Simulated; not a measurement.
# N_F (−2) in a 72-atom cell of MgF2 (P4_2/mnm)

How does the lattice of MgF2 (P4_2/mnm) respond to N_F at charge −2, and which states lie at the filling edge? The model is a cell of 72 host atoms with 1 F taken out and 1 N put in.

Main program and level: unnamed code; plane-wave PAW DFT, PBEsol; relaxation and single points of a defect supercell at fixed charge in a uniform background.

## (1) Starting point

The cell holds 72 atoms: 24 Mg, 47 F and 1 N. Its edges and angles: a = 9.279 Å, b = 9.279 Å, c = 9.191 Å, α = 90.0°, β = 90.0°, γ = 90.0°. It derives from MgF2 (space group P4_2/mnm). Nearest the centre at fractional (0.402, 0.598, 0.500): N28 at 0.00 Å, Mg25 at 1.99 Å, Mg62 at 2.00 Å, Mg68 at 2.00 Å, F48 at 2.58 Å, F29 at 2.82 Å, F15 at 2.82 Å, F35 at 2.82 Å. The cell carries charge −2.

Known beforehand: the electronic dielectric constant, (2.03, 2.03, 2.06), and the static one, (5.73, 5.73, 4.84), from a response run on this crystal (DFPT, PBEsol) at that run's own cell.

The cell's shortest repeat is 9.2 Å.

## (2) Geometry, PBEsol

Random displacements of about 0.05 Å break the site symmetry at the start, so that the relaxation can reach a distorted minimum if there is one. Forces are taken at one point at (¼, ¼, ¼). The cell holds 2 electrons more than the neutral one, with a uniform background that keeps it neutral on the whole.

Input file qm2.relax/input.yaml:

```yaml
crystal:
  lattice:
    - [9.27873723, 0.0, 0.0]
    - [0.0, 9.27873723, 0.0]
    - [0.0, 0.0, 9.19092355]
  atoms:
    - { symbol: Mg, position: [0.25, 0.25, 0.16666667] }
    - { symbol: Mg, position: [0.0, 0.0, 0.0] }
    - { symbol: F, position: [0.34826869, 0.34826869, 0.0] }
    - { symbol: F, position: [0.40173131, 0.09826869, 0.16666667] }
    - { symbol: F, position: [0.15173131, 0.15173131, 0.0] }
    - { symbol: F, position: [0.09826869, 0.40173131, 0.16666667] }
    - { symbol: Mg, position: [0.25, 0.25, 0.5] }
    - { symbol: Mg, position: [0.0, 0.0, 0.33333333] }
    - { symbol: F, position: [0.34826869, 0.34826869, 0.33333333] }
    - { symbol: F, position: [0.40173131, 0.09826869, 0.5] }
    - { symbol: F, position: [0.15173131, 0.15173131, 0.33333333] }
    - { symbol: F, position: [0.09826869, 0.40173131, 0.5] }
    - { symbol: Mg, position: [0.25, 0.25, 0.83333333] }
    - { symbol: Mg, position: [0.0, 0.0, 0.66666667] }
    - { symbol: F, position: [0.34826869, 0.34826869, 0.66666667] }
    - { symbol: F, position: [0.40173131, 0.09826869, 0.83333333] }
    - { symbol: F, position: [0.15173131, 0.15173131, 0.66666667] }
    - { symbol: F, position: [0.09826869, 0.40173131, 0.83333333] }
    - { symbol: Mg, position: [0.25, 0.75, 0.16666667] }
    - { symbol: Mg, position: [0.0, 0.5, 0.0] }
    - { symbol: F, position: [0.34826869, 0.84826869, 0.0] }
    - { symbol: F, position: [0.40173131, 0.59826869, 0.16666667] }
    - { symbol: F, position: [0.15173131, 0.65173131, 0.0] }
    - { symbol: F, position: [0.09826869, 0.90173131, 0.16666667] }
    - { symbol: Mg, position: [0.25, 0.75, 0.5] }
    - { symbol: Mg, position: [0.0, 0.5, 0.33333333] }
    - { symbol: F, position: [0.34826869, 0.84826869, 0.33333333] }
    - { symbol: "N", position: [0.40173131, 0.59826869, 0.5] }
    - { symbol: F, position: [0.15173131, 0.65173131, 0.33333333] }
    - { symbol: F, position: [0.09826869, 0.90173131, 0.5] }
    - { symbol: Mg, position: [0.25, 0.75, 0.83333333] }
    - { symbol: Mg, position: [0.0, 0.5, 0.66666667] }
    - { symbol: F, position: [0.34826869, 0.84826869, 0.66666667] }
    - { symbol: F, position: [0.40173131, 0.59826869, 0.83333333] }
    - { symbol: F, position: [0.15173131, 0.65173131, 0.66666667] }
    - { symbol: F, position: [0.09826869, 0.90173131, 0.83333333] }
    - { symbol: Mg, position: [0.75, 0.25, 0.16666667] }
    - { symbol: Mg, position: [0.5, 0.0, 0.0] }
    - { symbol: F, position: [0.84826869, 0.34826869, 0.0] }
    - { symbol: F, position: [0.90173131, 0.09826869, 0.16666667] }
    - { symbol: F, position: [0.65173131, 0.15173131, 0.0] }
    - { symbol: F, position: [0.59826869, 0.40173131, 0.16666667] }
    - { symbol: Mg, position: [0.75, 0.25, 0.5] }
    - { symbol: Mg, position: [0.5, 0.0, 0.33333333] }
    - { symbol: F, position: [0.84826869, 0.34826869, 0.33333333] }
    - { symbol: F, position: [0.90173131, 0.09826869, 0.5] }
    - { symbol: F, position: [0.65173131, 0.15173131, 0.33333333] }
    - { symbol: F, position: [0.59826869, 0.40173131, 0.5] }
    - { symbol: Mg, position: [0.75, 0.25, 0.83333333] }
    - { symbol: Mg, position: [0.5, 0.0, 0.66666667] }
    - { symbol: F, position: [0.84826869, 0.34826869, 0.66666667] }
    - { symbol: F, position: [0.90173131, 0.09826869, 0.83333333] }
    - { symbol: F, position: [0.65173131, 0.15173131, 0.66666667] }
    - { symbol: F, position: [0.59826869, 0.40173131, 0.83333333] }
    - { symbol: Mg, position: [0.75, 0.75, 0.16666667] }
    - { symbol: Mg, position: [0.5, 0.5, 0.0] }
    - { symbol: F, position: [0.84826869, 0.84826869, 0.0] }
    - { symbol: F, position: [0.90173131, 0.59826869, 0.16666667] }
    - { symbol: F, position: [0.65173131, 0.65173131, 0.0] }
    - { symbol: F, position: [0.59826869, 0.90173131, 0.16666667] }
    - { symbol: Mg, position: [0.75, 0.75, 0.5] }
    - { symbol: Mg, position: [0.5, 0.5, 0.33333333] }
    - { symbol: F, position: [0.84826869, 0.84826869, 0.33333333] }
    - { symbol: F, position: [0.90173131, 0.59826869, 0.5] }
    - { symbol: F, position: [0.65173131, 0.65173131, 0.33333333] }
    - { symbol: F, position: [0.59826869, 0.90173131, 0.5] }
    - { symbol: Mg, position: [0.75, 0.75, 0.83333333] }
    - { symbol: Mg, position: [0.5, 0.5, 0.66666667] }
    - { symbol: F, position: [0.84826869, 0.84826869, 0.66666667] }
    - { symbol: F, position: [0.90173131, 0.59826869, 0.83333333] }
    - { symbol: F, position: [0.65173131, 0.65173131, 0.66666667] }
    - { symbol: F, position: [0.59826869, 0.90173131, 0.83333333] }
  host:
    repeats: [2, 2, 3]
    atoms:
      - { symbol: Mg, position: [0.5, 0.5, 0.5] }
      - { symbol: Mg, position: [0.0, 0.0, 0.0] }
      - { symbol: F, position: [0.69653738, 0.69653738, 0.0] }
      - { symbol: F, position: [0.80346262, 0.19653738, 0.5] }
      - { symbol: F, position: [0.30346262, 0.30346262, 0.0] }
      - { symbol: F, position: [0.19653738, 0.80346262, 0.5] }
total_charge: -2
basis:
  ecutwfc: 420
  xc_grid: 2
hamiltonian:
  xc: pbesol
  pseudopotentials: { kind: paw, paw: { folder: soft_1 }, xc_functional: pbe }
kpoints:
  mp_grid: { grid: [1, 1, 1], shift: [0.25, 0.25, 0.25] }
scf:
  occupations: { method: fixed }
  max_iter: 60
output:
  forces: true
  charged_corrections:
    epsilon: [2.03, 2.03, 2.06]
    static_epsilon: [5.73, 5.73, 4.84]
    defect_position: [0.401731, 0.598269, 0.5]
relax:
  f_tol: 0.02
  max_steps: 80
  random_displacement: { amplitude: 0.05, seed: 4772 }
checkpoint:
  write: "../qm2.relax.run"
  compress: false
  write_wavefunctions: true
  write_every: 100000
```

Run with:

```console
$ dft run input.yaml --threads 4 --pin off --max-ram 15073MiB --backend cpu --events-out ev --progress --plain --runs-dir out
```

Numbers of over 12 decimals in the logs are rounded to 6 here.

Output:

```text
[... repeated set-up lines and file paths are left out, and long positions are rounded to six places ...]
Engine: dft, aarch64-unknown-linux-gnu
Pseudopotentials: kind: paw
Pseudopotential: Mg, paw, valence charge 10, recommended cutoff 420 eV (normal), soft_1/Mg.paw
Pseudopotential: F, paw, valence charge 7, recommended cutoff 420 eV (normal), soft_1/F.paw
Pseudopotential: N, paw, valence charge 5, recommended cutoff 420 eV (normal), soft_1/N.paw
Functional definition: PBEsol
  exchange = pbesol_x
  correlation = pbesol_c
Crystal: 72 atoms, lattice volume = 791.292 Å³
Basis set: ecut = 420 eV, 15483 PW (Γ), exchange–correlation on 128×128×128 points (8 copies of the dense FFT grid, shifted against one another)
Bands: 360, of which v1, the nominal top of the filled ones, is band 288 counted from 1 (287 counted from 0)
Symmetry: 1 space group operations
k-points: 1
Non-local potential: Mg, projectors of the file, l = 0: 3, l = 1: 2, l = 2: 1
Non-local potential: F, projectors of the file, l = 0: 2, l = 1: 2, l = 2: 1
Non-local potential: N, projectors of the file, l = 0: 2, l = 1: 2, l = 2: 1
PAW form: soft (Blöchl's): semilocal exchange-correlation on the pseudo side does not see the compensation charge
PAW frozen core: Mg, regenerated for the run's functional, and the local potential with it (the file was generated under x = pbe(κ = 0.804, μ = 0.219515), c = pbe(β = 0.066725))
PAW frozen core: F, regenerated for the run's functional, and the local potential with it (the file was generated under x = pbe(κ = 0.804, μ = 0.219515), c = pbe(β = 0.066725))
PAW frozen core: N, regenerated for the run's functional, and the local potential with it (the file was generated under x = pbe(κ = 0.804, μ = 0.219515), c = pbe(β = 0.066725))
PAW one-centre angular grid: Mg, 110 points (default); XC on 64 Gauss nodes
PAW one-centre angular grid: F, 110 points (default); XC on 64 Gauss nodes
PAW one-centre angular grid: N, 110 points (default); XC on 64 Gauss nodes
Initial density: superposition of atomic densities (chi_scale 0.1, normalization cell, long waves kept (reshape's long-wave potential 0.39 eV rms))
Initial wavefunctions: pseudopotential atomic-orbital guess
Functional: x = pbesol(κ = 0.804, μ = 0.123457), c = pbesol(β = 0.046)
SCF iter   1: F=—  HF=-84028.771532 eV  |F-HF|=—  |Δ(HF+E_count)|=         —  Δρ=1.30e-1  dr2=1.26e2  ethr=3.10e-3  ⟨swp⟩=5.0  Hψ=1065  notcnv=0  defer=69
preconditioner: auto → Resta (q_TF=auto, 2.588 Å⁻¹)  ε∞=3.0  [insulator: Δε(μ)=5.799 eV  Ē_g=18.200 eV  n_scr=250 (ndim 8)  ℏωp=25.9 eV  f_vac=0.003  ε∞_Penn≈3.0]
SCF iter   2: F=—  HF=-83991.493631 eV  |F-HF|=—  |Δ(HF+E_count)|=    3.73e1  Δρ=4.98e-2  dr2=2.11e1  ethr=3.10e-3  ⟨swp⟩=3.0  Hψ=658  notcnv=0  defer=69
SCF iter   3: F=—  HF=-83986.933488 eV  |F-HF|=—  |Δ(HF+E_count)|=    4.56e0  Δρ=2.24e-2  dr2=4.37e0  ethr=3.10e-3  ⟨swp⟩=2.0  Hψ=533  notcnv=0  defer=68
SCF iter   4: F=—  HF=-83986.135970 eV  |F-HF|=—  |Δ(HF+E_count)|=   7.98e-1  Δρ=1.57e-2  dr2=3.30e0  ethr=7.59e-4  ⟨swp⟩=2.0  Hψ=533  notcnv=0  defer=68
SCF iter   5: F=—  HF=-83986.565351 eV  |F-HF|=—  |Δ(HF+E_count)|=   4.29e-1  Δρ=2.61e-2  dr2=1.34e1  ethr=5.73e-4  ⟨swp⟩=4.0  Hψ=443  notcnv=0  defer=69  recentre
SCF iter   6: F=—  HF=-83985.801156 eV  |F-HF|=—  |Δ(HF+E_count)|=   7.64e-1  Δρ=5.87e-3  dr2=5.28e-1  ethr=5.73e-4  ⟨swp⟩=2.0  Hψ=389  notcnv=0  defer=70
SCF iter   7: F=—  HF=-83985.784185 eV  |F-HF|=—  |Δ(HF+E_count)|=   1.70e-2  Δρ=2.14e-3  dr2=7.20e-2  ethr=9.16e-5  ⟨swp⟩=2.0  Hψ=386  notcnv=0  defer=70
SCF iter   8: F=—  HF=-83985.784279 eV  |F-HF|=—  |Δ(HF+E_count)|=   9.38e-5  Δρ=3.50e-4  dr2=9.17e-4  ethr=1.25e-5  ⟨swp⟩=3.0  Hψ=440  notcnv=0  defer=70
SCF iter   9: F=—  HF=-83985.786094 eV  |F-HF|=—  |Δ(HF+E_count)|=   1.82e-3  Δρ=2.38e-4  dr2=1.05e-3  ethr=1.59e-7  ⟨swp⟩=2.0  Hψ=482  notcnv=0  defer=70
SCF iter  10: F=—  HF=-83985.786077 eV  |F-HF|=—  |Δ(HF+E_count)|=   1.73e-5  Δρ=7.46e-5  dr2=9.89e-5  ethr=1.59e-7  ⟨swp⟩=2.0  Hψ=307  notcnv=0  defer=70
SCF iter  11: F=—  HF=-83985.786078 eV  |F-HF|=—  |Δ(HF+E_count)|=   8.51e-7  Δρ=3.59e-5  dr2=1.91e-5  ethr=1.72e-8  ⟨swp⟩=2.0  Hψ=311  notcnv=0  defer=70
SCF iter  12: F=-83985.786077 eV  HF=-83985.786078 eV  |F-HF|=8.31e-7  |Δ(HF+E_count)|=   1.86e-7  Δρ=1.38e-5  dr2=1.09e-6  ethr=1.74e-9  ⟨swp⟩=4.0  Hψ=845  notcnv=0
SCF 1 converged in 12 iterations: F = -83985.786077 eV  dr2 = 1.09e-6
  greatest PAW one-centre occupation: 1.000 electrons in one spin orbital (limit 2), on the Mg atom at site 24 (counted from 0), in its partial waves of l = 0
relax step   1: F+E_penalty+E_count = -83985.78607674 eV  Δ(F+E_penalty+E_count) = +0.000e0 eV  max|allowed force component| = 2.230e0 eV/Å  Δτ_max = 0.0000 Å  (12 SCF iters, dr2 threshold 1.00e-5 eV, accepted)
[... the SCF cycles and remarks between the steps are left out from here to the last step ...]
relax step   2: F+E_penalty+E_count = -83987.40413894 eV  Δ(F+E_penalty+E_count) = -1.618e0 eV  max|allowed force component| = 1.694e0 eV/Å  Δτ_max = 0.1542 Å  (8 SCF iters, dr2 threshold 1.00e-4 eV, accepted)
relax step   3: F+E_penalty+E_count = -83988.68728513 eV  Δ(F+E_penalty+E_count) = -1.283e0 eV  max|allowed force component| = 5.960e-1 eV/Å  Δτ_max = 0.2000 Å  (7 SCF iters, dr2 threshold 1.00e-4 eV, accepted)
relax step   4: F+E_penalty+E_count = -83988.86055795 eV  Δ(F+E_penalty+E_count) = -1.733e-1 eV  max|allowed force component| = 2.423e-1 eV/Å  Δτ_max = 0.0828 Å  (6 SCF iters, dr2 threshold 4.40e-5 eV, accepted)
relax step   5: F+E_penalty+E_count = -83988.87045226 eV  Δ(F+E_penalty+E_count) = -9.894e-3 eV  max|allowed force component| = 2.866e-2 eV/Å  Δτ_max = 0.0259 Å  (5 SCF iters, dr2 threshold 7.27e-6 eV, accepted)
relax step   6: F+E_penalty+E_count = -83988.87071783 eV  Δ(F+E_penalty+E_count) = -2.656e-4 eV  max|allowed force component| = 6.062e-3 eV/Å  Δτ_max = 0.0049 Å  (6 SCF iters, accepted)
relax step   7: F+E_penalty+E_count = -83988.87075442 eV  Δ(F+E_penalty+E_count) = -3.659e-5 eV  max|allowed force component| = 3.800e-3 eV/Å  Δτ_max = 0.0011 Å  (4 SCF iters, accepted)
relax step   8: F+E_penalty+E_count = -83988.87076942 eV  Δ(F+E_penalty+E_count) = -1.500e-5 eV  max|allowed force component| = 3.946e-3 eV/Å  Δτ_max = 0.0014 Å  (4 SCF iters, accepted)
relax step   9: F+E_penalty+E_count = -83988.87093830 eV  Δ(F+E_penalty+E_count) = -1.689e-4 eV  max|allowed force component| = 2.028e-2 eV/Å  Δτ_max = 0.0163 Å  (6 SCF iters, accepted)
relax step  10: F+E_penalty+E_count = -83988.87140290 eV  Δ(F+E_penalty+E_count) = -4.646e-4 eV  max|allowed force component| = 3.826e-2 eV/Å  Δτ_max = 0.0189 Å  (6 SCF iters, dr2 threshold 4.11e-7 eV, accepted)
relax step  11: F+E_penalty+E_count = -83988.87304283 eV  Δ(F+E_penalty+E_count) = -1.640e-3 eV  max|allowed force component| = 7.063e-2 eV/Å  Δτ_max = 0.0354 Å  (6 SCF iters, dr2 threshold 1.46e-6 eV, accepted)
relax step  12: F+E_penalty+E_count = -83988.88329505 eV  Δ(F+E_penalty+E_count) = -1.025e-2 eV  max|allowed force component| = 1.464e-1 eV/Å  Δτ_max = 0.0899 Å  (6 SCF iters, dr2 threshold 4.99e-6 eV, accepted)
relax step  13: F+E_penalty+E_count = -83988.92472751 eV  Δ(F+E_penalty+E_count) = -4.143e-2 eV  max|allowed force component| = 3.364e-1 eV/Å  Δτ_max = 0.1732 Å  (6 SCF iters, dr2 threshold 2.14e-5 eV, accepted)
relax step  14: F+E_penalty+E_count = -83989.05851316 eV  Δ(F+E_penalty+E_count) = -1.338e-1 eV  max|allowed force component| = 6.131e-1 eV/Å  Δτ_max = 0.1948 Å  (6 SCF iters, dr2 threshold 1.00e-4 eV, accepted)
relax step  15: F+E_penalty+E_count = -83989.25940153 eV  Δ(F+E_penalty+E_count) = -2.009e-1 eV  max|allowed force component| = 4.146e-1 eV/Å  Δτ_max = 0.1875 Å  (6 SCF iters, dr2 threshold 1.00e-4 eV, accepted)
relax step  16: F+E_penalty+E_count = -83989.34405903 eV  Δ(F+E_penalty+E_count) = -8.466e-2 eV  max|allowed force component| = 1.060e0 eV/Å  Δτ_max = 0.1792 Å  (6 SCF iters, dr2 threshold 7.86e-5 eV, accepted)
relax step  17: F+E_penalty+E_count = -83989.45035600 eV  Δ(F+E_penalty+E_count) = -1.063e-1 eV  max|allowed force component| = 3.216e-1 eV/Å  Δτ_max = 0.2000 Å  (6 SCF iters, dr2 threshold 1.00e-4 eV, accepted)
relax step  18: F+E_penalty+E_count = -83989.46428267 eV  Δ(F+E_penalty+E_count) = -1.393e-2 eV  max|allowed force component| = 9.144e-2 eV/Å  Δτ_max = 0.0478 Å  (5 SCF iters, dr2 threshold 9.52e-6 eV, accepted)
relax step  19: F+E_penalty+E_count = -83989.46684491 eV  Δ(F+E_penalty+E_count) = -2.562e-3 eV  max|allowed force component| = 1.002e-2 eV/Å  Δτ_max = 0.0123 Å  (5 SCF iters, dr2 threshold 6.76e-7 eV, accepted)
iter 1 solved again at ethr=9.94e-11 eV; its pass at ethr=3.10e-3 eV (dr2=5.73e-7 eV) is discarded
SCF iter   1: F=—  HF=-83989.467064 eV  |F-HF|=—  |Δ(HF+E_count)|=         —  Δρ=1.13e-5  dr2=5.71e-7  ethr=9.94e-11  ⟨swp⟩=1.0  Hψ=874  notcnv=0  defer=68
SCF iter   2: F=—  HF=-83989.466845 eV  |F-HF|=—  |Δ(HF+E_count)|=   2.18e-4  Δρ=3.61e-6  dr2=8.72e-8  ethr=1.74e-11  ⟨swp⟩=3.0  Hψ=1296  notcnv=0
SCF iter   3: F=-83989.466845 eV  HF=-83989.466845 eV  |F-HF|=1.19e-8  |Δ(HF+E_count)|=   2.11e-8  Δρ=2.02e-6  dr2=3.20e-8  ethr=1.51e-11  ⟨swp⟩=2.0  Hψ=880  notcnv=0
SCF 20 converged in 3 iterations: F = -83989.466845 eV  dr2 = 3.20e-8
relax step  20: F+E_penalty+E_count = -83989.46684514 eV  Δ(F+E_penalty+E_count) = -2.363e-7 eV  max|allowed force component| = 1.000e-2 eV/Å  Δτ_max = 0.0000 Å  (3 SCF iters, accepted)
NSCF: frozen V_eff on 1 k-points
the band table was solved once a step of the walk had ended and its energy, with any forces and stress, was formed, with the checks that follow a solve (1515 applications of the Hamiltonian). They found nothing against the state; [...]
SCF converged after 3 iterations
Free energy (F): -83989.466845 eV
Harris-Foulkes:  -83989.466845 eV  (|F-HF|=1.19e-8)
Internal energy: -83989.466845 eV  (E = F + TS)
E sigma→0 (E₀):  -83989.466845 eV
Fermi energy:    6.798269 eV
--- Per-component energies (eV) ---
  E_band       = -9840.049633
  E_kinetic    = 11203.230784
  E_local      = -66028.198951  (includes V_loc(G=0)·N_el)
  E_nonlocal   = 8841.237032
  E_hartree    = 23080.929170
  E_xc         = -4308.109072
  E_vxc        = -5563.993087  (∫ρ·V_xc dr)
  E_paw        = -16398.378455  (= ΣΔE_a)
  E_vpaw       = -4454.216860  (= ΣTr[D̂ρ^β])
  E_aug_tail   = 0.029556  (compensation charges beyond the density's cutoff)
  E_ewald      = -40383.642509
  E_core_change = 3.435600  (= ΣΔE_core)
  E_smearing   = -0.000000  (= −TS)
  E_closure    = 0.000000  (closes the sum)
  E_deformation_potential = -25.713676  (in the stress; not in F)
  Σ components = -83989.466845   (vs F -83989.466845, Δ=0.00e0)
--- Forces (eV/Å), atoms counted from 1 ---
  atom   1  Mg    -0.00383195    -0.00441842    -0.00082050
  atom   2  Mg    -0.00176207     0.00042919    -0.00001347
  [... 12 atoms left out ...]
  atom  15  F      0.00181511     0.00177624    -0.00263178
  [... 9 atoms left out ...]
  atom  25  Mg    -0.00290378     0.00022608     0.00020807
  [... 2 atoms left out ...]
  atom  28  N     -0.01000172     0.00608045     0.00046432
  atom  29  F      0.00274607    -0.00214678     0.00254358
  [... 3 atoms left out ...]
  atom  33  F      0.00145744    -0.00218385    -0.00184435
  [... 1 atom left out ...]
  atom  35  F      0.00264814    -0.00211192    -0.00261667
  [... 12 atoms left out ...]
  atom  48  F     -0.00502769     0.00339034    -0.00001105
  [... 13 atoms left out ...]
  atom  62  Mg     0.00434855    -0.00428614    -0.00708582
  [... 5 atoms left out ...]
  atom  68  Mg     0.00394642    -0.00392590     0.00664405
  [... 2 atoms left out ...]
  atom  71  F     -0.00141128    -0.00057449     0.00006642
  [... 1 atom left out ...]
  max |Σ_I F_I| component: 7.66e-5 eV/Å
--- Charged-cell corrections in eV (Makov–Payne, q = -2.000 e, ε = [5.730, 5.730, 4.840]) ---
  F (periodic)     = -83989.466845  (uncorrected; the corrections below are reported, never added to it)
  E_corr1          = +1.627891  (monopole, q²α_M/2ε̄L, of the cell on which ε is isotropic)
  F Makov-Payne    = -83987.838954  (F + E_corr1; no measured alignment; for a localised charge, not one spread in a band: unchecked)
  no potential alignment in this run, which stands beside a crystal: run the host's input off dft write-host-input, and read the two finished runs by dft place-levels (neither reads a slab, a wire or a sheet, whose cell leaves a vacuum)
--- Band table (eV) ---
  k-point 0: bands = ["-68.5840", "-68.5434", "-68.5422", "-68.5317", [... 352 left out ...] "17.7602", "17.7894", "17.8268", "17.8866"]
--- Relaxed structure (20 steps of the walk, 20 accepted, 0 SCFs on fresh bases) ---
  F+E_penalty+E_count = -83989.46684514 eV   max|allowed force component| = 1.000e-2 eV/Å
  atoms:
    - { symbol: Mg, position: [0.247045, 0.243025, 0.164973] }
    - { symbol: Mg, position: [-0.003102, 8.241687304462076e-5, -0.000391] }
    [... 12 atoms left out ...]
    - { symbol: F, position: [0.373232, 0.327053, 0.694607] }
    [... 9 atoms left out ...]
    - { symbol: Mg, position: [0.254186, 0.729848, 0.499594] }
    [... 2 atoms left out ...]
    - { symbol: N, position: [0.367588, 0.554074, 0.499574] }
    - { symbol: F, position: [0.127937, 0.664168, 0.321088] }
    [... 3 atoms left out ...]
    - { symbol: F, position: [0.344351, 0.850964, 0.668594] }
    [... 1 atom left out ...]
    - { symbol: F, position: [0.127917, 0.664182, 0.678117] }
    [... 12 atoms left out ...]
    - { symbol: F, position: [0.620192, 0.400148, 0.499617] }
    [... 13 atoms left out ...]
    - { symbol: Mg, position: [0.497809, 0.508232, 0.338039] }
    [... 5 atoms left out ...]
    - { symbol: Mg, position: [0.497790, 0.508193, 0.661142] }
    [... 2 atoms left out ...]
    - { symbol: F, position: [0.655048, 0.656263, 0.668392] }
    [... 1 atom left out ...]
```

Wall time 3.8 min (4 threads of Arm Neoverse V1, shared host); peak memory 1.9 GiB.

(Part 1 of 2 ends here.)

[Logs are printed without paths, hosts, clocks, repeated set-up lines and the standing remarks that a program may print on its own settings, such as how far it seeks lower states.]

[Hosts, paths, dates, database ids (printed as entryN), source tags and the programs' standing remarks are cut or masked in the printed files.]

[A defect's name tells the site on which it was built; relaxed atoms can leave that site.]

[For some hosts the program warned that the k-mesh of the response run may be too coarse for force constants and the static dielectric constant; such warnings are not shown here.]
